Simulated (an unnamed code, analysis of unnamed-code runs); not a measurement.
# V_Li in LiNbF6 (R-3), charge −1, part 2 of 2

One charge state (−1) of a vacancy in LiNbF6 (R-3), run in a cell of 64 host atoms with 1 Li taken out.

unnamed code; plane-wave PAW DFT, PBEsol; relaxation and single points of a defect supercell at fixed charge in a uniform background.

So far: The starting structure; Relaxation, PBEsol.

## (3) Single point

Level of this step: plane-wave PAW DFT, PBEsol; single point of a charged defect supercell on the structure relaxed with PBEsol (unnamed code).

This run also reports how far each state near the gap is spread.

qm1.point/input.yaml reads:

```yaml
crystal:
  checkpoint: "../qm1.relax_smeared.run"
  host: checkpoint
total_charge: -1
basis:
  ecutwfc: 420
  xc_grid: 2
hamiltonian:
  xc: pbesol
kpoints:
  mp_grid: { grid: [1, 1, 1] }
scf:
  occupations: { method: fermi_dirac, width: 0.01 }
  max_iter: 60
output:
  forces: true
  eigenvalues: true
  charged_corrections:
    epsilon: 2.11
    static_epsilon: 6.37
    defect_position: [0.25, 0.25, 0.75]
  eigenstates: { localisation: true }
  populations: true
  band_densities: [{ bands: [v1, v1] }, { bands: [c1, c1] }]
  write_density: true
  write_potential: true
  volumetric_format: npy
checkpoint:
  read: "../qm1.relax_smeared.run"
  write: "../qm1.point.run"
  compress: false
  write_wavefunctions: false
  write_every: 100000
```

Launch:

```bash
dft run input.yaml --threads 4 --pin off --max-ram 7536MiB --backend cpu --events-out ev --progress --plain --runs-dir out
```

Numbers of over 12 decimals in the logs are rounded to 6 here.

Output:

```text
[...]
Warning: at least one further symmetry operation maps every atom of the structure, as the run holds it, onto an atom to within 3.02e-5 (fractional), and is not used: no operation is sought that the atoms, as the run holds them, miss by more than 2.00e-5, [...]
crystal.checkpoint: the structure is that of <dir>, a `relax` run, at its step 18: its result, under pbesol at a charge of -1 e; 63 atoms read, 0 with a starting moment; crystal.structure_sha256 for this input is
[...]
Crystal: 63 atoms, lattice volume = 972.017 Å³
Basis set: ecut = 420 eV, 18907 PW (Γ), exchange–correlation on 150×150×150 points (8 copies of the dense FFT grid, shifted against one another)
Bands: 294, of which v1, the nominal top of the filled ones, is band 231 counted from 1 (230 counted from 0)
Symmetry: 1 space group operations
[...]
k-points: 1
[...]
SCF iter   1: F=—  HF=-75866.588847 eV  |F-HF|=—  |Δ(HF+E_count)|=         —  Δρ=1.84e-6  dr2=3.17e-8  ethr=2.17e-11  ⟨swp⟩=5.0  Hψ=740  notcnv=0
[...]
SCF iter   2: F=-75866.588847 eV  HF=-75866.588847 eV  |F-HF|=2.59e-8  |Δ(HF+E_count)|=   3.29e-8  Δρ=1.15e-6  dr2=1.48e-8  ethr=6.86e-12  ⟨swp⟩=6.0  Hψ=1356  notcnv=0
SCF 1 converged in 2 iterations: F = -75866.588847 eV  dr2 = 1.48e-8
[...]
SCF converged after 2 iterations
Free energy (F): -75866.588847 eV
[...]
Internal energy: -75866.588847 eV  (E = F + TS)
E sigma→0 (E₀):  -75866.588847 eV
Fermi energy:    1.541239 eV
[...]
--- Forces (eV/Å), atoms counted from 1 ---
  atom   1  Li     0.00004226    -0.00006278    -0.00020721
  atom   2  Nb     0.00026534    -0.00077151     0.00002346
  [... 7 atoms left out ...]
  atom  10  F     -0.00261975     0.00222749    -0.00085748
  atom  11  F     -0.00039359     0.00040474    -0.00221448
  atom  12  F     -0.00202973     0.00016999     0.00294109
  atom  13  F      0.00272368    -0.00216074     0.00062189
  atom  14  F      0.00048066    -0.00047530     0.00217041
  atom  15  F      0.00214761    -0.00017788    -0.00282623
  [... 1 atom left out ...]
  atom  17  Nb    -0.00019564     0.00072345     0.00036462
  [... 7 atoms left out ...]
  atom  25  Nb     0.00032037     0.00151240    -0.00000994
  [... 7 atoms left out ...]
  atom  33  Nb    -0.00046514    -0.00152116     0.00003808
  [... 23 atoms left out ...]
  atom  57  Nb    -0.00028539     0.00070471     0.00011617
  [... 6 atoms left out ...]
  max |Σ_I F_I| component: 1.36e-5 eV/Å
--- Charged-cell corrections in eV (Makov–Payne, q = -1.000 e, ε = 2.110 of the electrons, 6.370 with the ions) ---
[...]
E_corr1          = +0.994919  (monopole, q²α_M/2εL)
  F Makov-Payne    = n/a  (the rows are of the electrons' constant alone; dft place-levels tells what screens the charge)
[...]
--- Band table (eV) ---
[...]
--- Löwdin populations: 63 sites ---
  site symbol       q [e]
     0     Li      2.2437
     1     Nb     11.0816
  [... 7 atoms left out ...]
     9      F      7.3293
    10      F      7.3299
    11      F      7.3296
    12      F      7.3293
    13      F      7.3299
    14      F      7.3296
  [... 1 atom left out ...]
    16     Nb     11.0818
  [... 7 atoms left out ...]
    24     Nb     11.0817
  [... 7 atoms left out ...]
    32     Nb     11.0817
  [... 23 atoms left out ...]
    56     Nb     11.0816
  [... 6 atoms left out ...]
  spilling = 0.004320 (of n_electrons = 462.000000)
--- Band densities, each state counted as filled ---
  window                                       electrons  max residual (eV)  cut levels
  bands: [v1, v1]                               2.000000             2.6e-9           0
  bands: [c1, c1]                               2.000000             8.5e-6           1
```

It took 5.4 s on 4 threads of Arm Neoverse V2, shared host; peak memory 1.3 GiB; 19 s of CPU time.

From eigenstates.tsv, first k-point; energies on the run's zero. The participation number counts the atoms that a state is spread over, of 63; bands count from 0.

| spin | band | energy (eV) | occupation | participation | largest share on | share |
| --- | --- | --- | --- | --- | --- | --- |
| both | 225 | -1.215 | 2.00 | 21.9 | F3 | 0.06 |
| both | 226 | -1.213 | 2.00 | 21.9 | F10 | 0.06 |
| both | 227 | -1.211 | 2.00 | 24.2 | F19 | 0.06 |
| both | 228 | -1.069 | 2.00 | 24.2 | F51 | 0.07 |
| both | 229 | -1.045 | 2.00 | 25.2 | F51 | 0.07 |
| both | 230 | -1.035 | 2.00 | 19.9 | F50 | 0.07 |
| both | 231 | 4.125 | 0.00 | 5.8 | Nb49 | 0.29 |
| both | 232 | 4.126 | 0.00 | 5.8 | Nb49 | 0.29 |
| both | 233 | 4.126 | 0.00 | 5.8 | Nb49 | 0.29 |
| both | 234 | 4.148 | 0.00 | 4.7 | Nb9 | 0.32 |
| both | 235 | 4.151 | 0.00 | 4.7 | Nb9 | 0.32 |

Under PBEsol at the zone centre alone, the highest filled state is spread over 20 of 63 atoms, and the lowest empty one, 5.16 eV above it, is spread over 6 of 63 atoms.

Valence electrons by atom (Löwdin), nearest atoms first, with the excess over far atoms of the same element, which can also hold differences between inequivalent host sites (the log counts sites from 0):

| atom | distance from the centre (Å) | electrons | excess |
| --- | --- | --- | --- |
| F10 | 2.13 | 7.329 | -0.089 |
| F13 | 2.14 | 7.329 | -0.089 |
| F15 | 2.15 | 7.330 | -0.089 |
| F12 | 2.15 | 7.330 | -0.089 |
| F11 | 2.15 | 7.330 | -0.088 |
| F14 | 2.16 | 7.330 | -0.088 |
| Nb17 | 3.93 | 11.082 | 0.007 |
| Nb57 | 3.93 | 11.082 | 0.007 |

Smooth density of the highest filled band in the ac plane at fractional y = 0.250, through the centre, with atoms of Li within 0.45 Å of it.

Values in units of 1e-3 Å⁻³, 13 rows by 16 columns, each cell a mean:
```
0.2 0.0 0.0 0.1 0.4 0.2 0.0 0.0 0.0 0.0 0.0 0.0 0.0 0.0 0.0 0.2
0.9 0.1 0.1 0.0 0.2 0.4 0.1 0.0 0.0 0.0 0.0 0.0 0.0 0.0 0.0 0.4
0.2 0.1 0.0 0.0 0.0 0.0 0.0 0.0 0.0 0.0 0.0 0.0 0.0 0.0 0.0 0.0
0.0 0.0 0.0 0.0 0.0 0.0 0.0 0.1 0.0 0.0 0.0 0.0 0.0 0.0 0.0 0.0
0.0 0.1 0.2 0.2 0.0 0.1 0.0 0.7 0.5 0.0 0.0 0.0 0.0 0.0 0.0 0.0
0.0 0.0 0.2 0.5 0.1 0.0 0.0 0.3 0.4 0.1 0.0 0.0 0.0 0.0 0.0 0.0
0.0 0.1 0.2 0.1 0.3 0.1 0.0 0.0 0.1 0.0 0.0 0.0 0.0 0.0 0.0 0.0
0.0 0.0 0.4 0.2 0.7 1.0 0.1 0.0 0.2 0.0 0.1 0.1 0.0 0.0 0.0 0.0
0.0 0.1 0.0 0.1 0.2 0.7 0.2 0.0 0.1 0.1 0.0 0.0 0.0 0.0 0.0 0.0
0.0 0.0 0.0 0.0 0.1 0.0 0.0 0.0 0.0 0.0 0.0 0.0 0.0 0.0 0.0 0.0
0.0 0.1 0.3 0.1 0.0 0.0 0.1 0.0 0.0 0.0 0.0 0.0 0.0 0.0 0.0 0.1
0.1 0.0 1.0 1.1 0.1 0.4 0.0 0.0 0.0 0.0 0.0 0.0 0.0 0.1 0.0 0.2
0.1 0.0 0.1 0.4 0.2 0.2 0.2 0.0 0.0 0.0 0.0 0.0 0.0 0.1 0.0 0.1
```
Columns run along a (11.1 Å), rows up along c (11.1 Å). Atoms in or near the plane, at fractional coordinates: Li at (0.25, 0.25), Li at (0.75, 0.25), Li at (0.75, 0.75).

Smooth density of the lowest empty band in the ac plane at fractional y = 0.250, through the centre, with atoms of Li within 0.45 Å of it.

Ten steps, logarithmic in the rise over the least value, from '0' (-0.15 × 1e-4 Å⁻³) to '9' (9.22 × 1e-4 Å⁻³), each cell a mean:
```
2222222222222234567888754322222
2222222222222224678999976422222
2222222222212223577899987532222
2222222222222222467766676643222
2222222222222222234554344443222
2222222222222222222222203222222
2222222222222222222233300333322
2222222222222222222345555566553
3221322222222222222346777777765
4222122222222222222235689999876
4222222222222222222223578999875
4432222222222222222223456677655
5655432222222222222345555434444
6777653222222222222246777644544
7999764224433223443235789976444
7999764224665334566423578997534
6899753234677544677642346899754
5788753013678765578864102578875
4567764212579975568986412357776
4446765224579996447999754235776
4224554224679997445699986423465
3222233223578887455558887642233
2222222222456776445435676543222
2222222222234455444554554432222
```
Columns run along a (11.1 Å), rows up along c (11.1 Å). Atoms in or near the plane, at fractional coordinates: Li at (0.25, 0.25), Li at (0.75, 0.25), Li at (0.75, 0.75).

Electrostatic potential energy in the ac plane at fractional y = 0.250, through the centre, with atoms of Li within 0.45 Å of it. With pseudopotentials it is smooth inside the atoms' cores, unlike the true potential.

Ten even steps from '_' (-12 eV) to '@' (10 eV), each cell a mean:
```
@@@@@@@@@@@@@@@@@@@@@@@@@@@@@@@@@@@@@@@@@@@@@@@@@@@@@@@@@@@@@@
@@@@@@@@@@@@@@@@@@@@@@@@@@@@@@@@@@@@@@@@@@%%@@@@@@@@@@@@@@@@@@
@@@@@@@@@@@@@@@@@@@@@@@@@@@@@@@@@@@@@@%%%%%%%%%%@@@@@@@@@@@@@@
@@@@@@@@@@@@@@@@@@@@@@@@@@@@@@@@@@%%%%%%##****##%%%%@@@@@@@@@@
@@@@@@@@@@@@@@@@@@@@@@@@@@@@@@@@@@@@%%%%**::__..++##%%@@@@@@@@
@@@@@@@@@@@@@@@@@@@@@@@@@@@@@@@@@@@@@@%%##::______==##%%@@@@@@
@@@@@@@@@@@@@@@@@@@@@@@@@@@@@@@@@@@@@@@@%%**::____..**%%%%@@@@
@@@@@@@@@@@@@@@@@@@@@@@@@@@@@@@@@@@@@@@@%%%%##==--==##%%%%%%@@
@@@@@@@@@@@@@@@@@@@@@@@@@@@@@@@@@@@@@@@@@@%%%%%%######%%%%%%@@
@@@@@@@@@@@@@@@@@@@@@@@@@@@@@@@@@@@@@@@@@@@@@@@@%%%%%%%%@@@@@@
@@@@@@@@@@@@@@@@@@@@@@@@@@@@@@@@@@@@@@@@@@@@@@@@@@@@@@@@@@@@@@
@@@@@@@@@@@@@@@@@@@@@@@@@@@@@@@@@@@@@@@@@@@@@@@@@@@@@@@@@@@@@@
@@@@@@@@@@@@@@@@@@@@@@@@@@@@@@@@@@@@@@@@@@@@@@@@@@@@@@@@@@@@@@
@@@@@@@@@@@@@@@@@@@@@@@@@@@@@@@@@@@@@@@@@@@@@@@@@@@@@@@@%%@@@@
@@@@@@%%%%%%%%%%%%@@@@@@@@@@@@@@@@@@@@%%%%%%%%%%@@@@@@@@@@@@@@
@@@@@@%%####****##%%%%@@@@@@@@@@@@@@%%%%##****##%%%%@@@@@@@@@@
@@@@@@%%##++....--**%%%%@@@@@@@@@@@@%%%%**::__..++##%%@@@@@@@@
@@@@@@%%%%++______..**%%@@@@@@@@@@@@@@%%##::______==##%%@@@@@@
@@@@@@@@%%##==______==##%%@@@@@@@@@@@@%%%%**::____..**%%%%@@@@
@@@@@@@@@@%%##++----**##%%%%@@@@@@@@@@@@%%%%##==--==##%%%%@@@@
@@@@@@@@@@@@%%%%######%%%%@@@@@@@@@@@@@@@@%%%%%%######%%%%%%@@
@@@@@@@@@@@@@@@@@@%%%%%%%%@@@@@@@@@@%%@@@@@@@@@@%%%%%%%%@@@@@@
@@@@@@@@@@@@@@@@@@@@@@@@@@@@@@@@@@@@@@@@@@@@@@@@@@@@@@@@@@@@@@
@@@@@@@@@@@@@@@@@@@@@@@@@@@@@@@@@@@@@@@@@@@@@@@@@@@@@@@@@@@@@@
```
Columns run along a (11.1 Å; values clipped at the 3rd and 97th percentile), rows up along c (11.1 Å). Atoms in or near the plane, at fractional coordinates: Li at (0.25, 0.25), Li at (0.75, 0.25), Li at (0.75, 0.75).

From the caveats of place-levels on the PBEsol run of this state at the zone centre alone, each cut to its opening words:

- charge −1: it parts from the run at its places by a charge that spreads by about 3.9 Å along one vector (1.6 Å or more is wide), by its potential at epsilon 2.11, taken [...]
- charge −1: its only k-point is the zone centre, where a defect's energies can be off by tenths of an eV or more
- charge −1: its alignment with the host at atomic sites is doubtful: the mean over the far sites moves by +0.6008 eV from their farther parts to their nearer, more than [...]

## (4) Outcome

| Item | Value |
| --- | --- |
| charge | −1 |
| total moment | none, the run has no spin polarisation |
| energy gained in the first finished relaxation of this state as set up | 1.21 eV, from the randomly displaced start |
| largest displacement from the ideal sites | 0.40 Å |
| atoms nearest to the centre | F 2.13, F 2.14, F 2.15, F 2.15, F 2.15, F 2.16 Å |
| highest filled state at the first k-point | spread over 20 of 63 atoms |
| lowest empty state at the first k-point | 5.16 eV above it, spread over 6 of 63 atoms |

At charge −1 the cell relaxes by 1.21 eV from its start (a figure that depends in part on that start) in its first finished relaxation; after the last one (PBEsol) atoms stand up to 0.40 Å from the ideal sites; at the first k-point the highest filled state is spread over 20 of 63 atoms and the lowest empty one lies 5.16 eV above it. place-levels (PBEsol) holds charge −1 at 0 μB, and puts (0/−1) at 0.42 eV above the valence top, with a gap of 5.46 eV. The energy fell by 1.210 eV from the randomly displaced start; against the sites as typed, F14 ends farthest off, by 0.40 Å, once the mean shift is taken out. Against a neutral run at the same places, place-levels reads the difference in charge as wide (3.93 Å where it is widest against the cell, wide from 1.57 Å); the carrier so read can be that of either run. Keep in mind: sampling at the zone centre alone can move energies of charged and open-shell states by tenths of an eV or more in cells of this size; PBEsol makes the gap too small and tends to spread out bound carriers.

[Logs are printed without paths, hosts, clocks, repeated set-up lines and the standing remarks that a program may print on its own settings, such as how far it seeks lower states.]

[Hosts, paths, dates, database ids (printed as entryN), source tags and the programs' standing remarks are cut or masked in the printed files.]

[A defect's name tells the site on which it was built; relaxed atoms can leave that site.]

[For some hosts the program warned that the k-mesh of the response run may be too coarse for force constants and the static dielectric constant; such warnings are not shown here.]
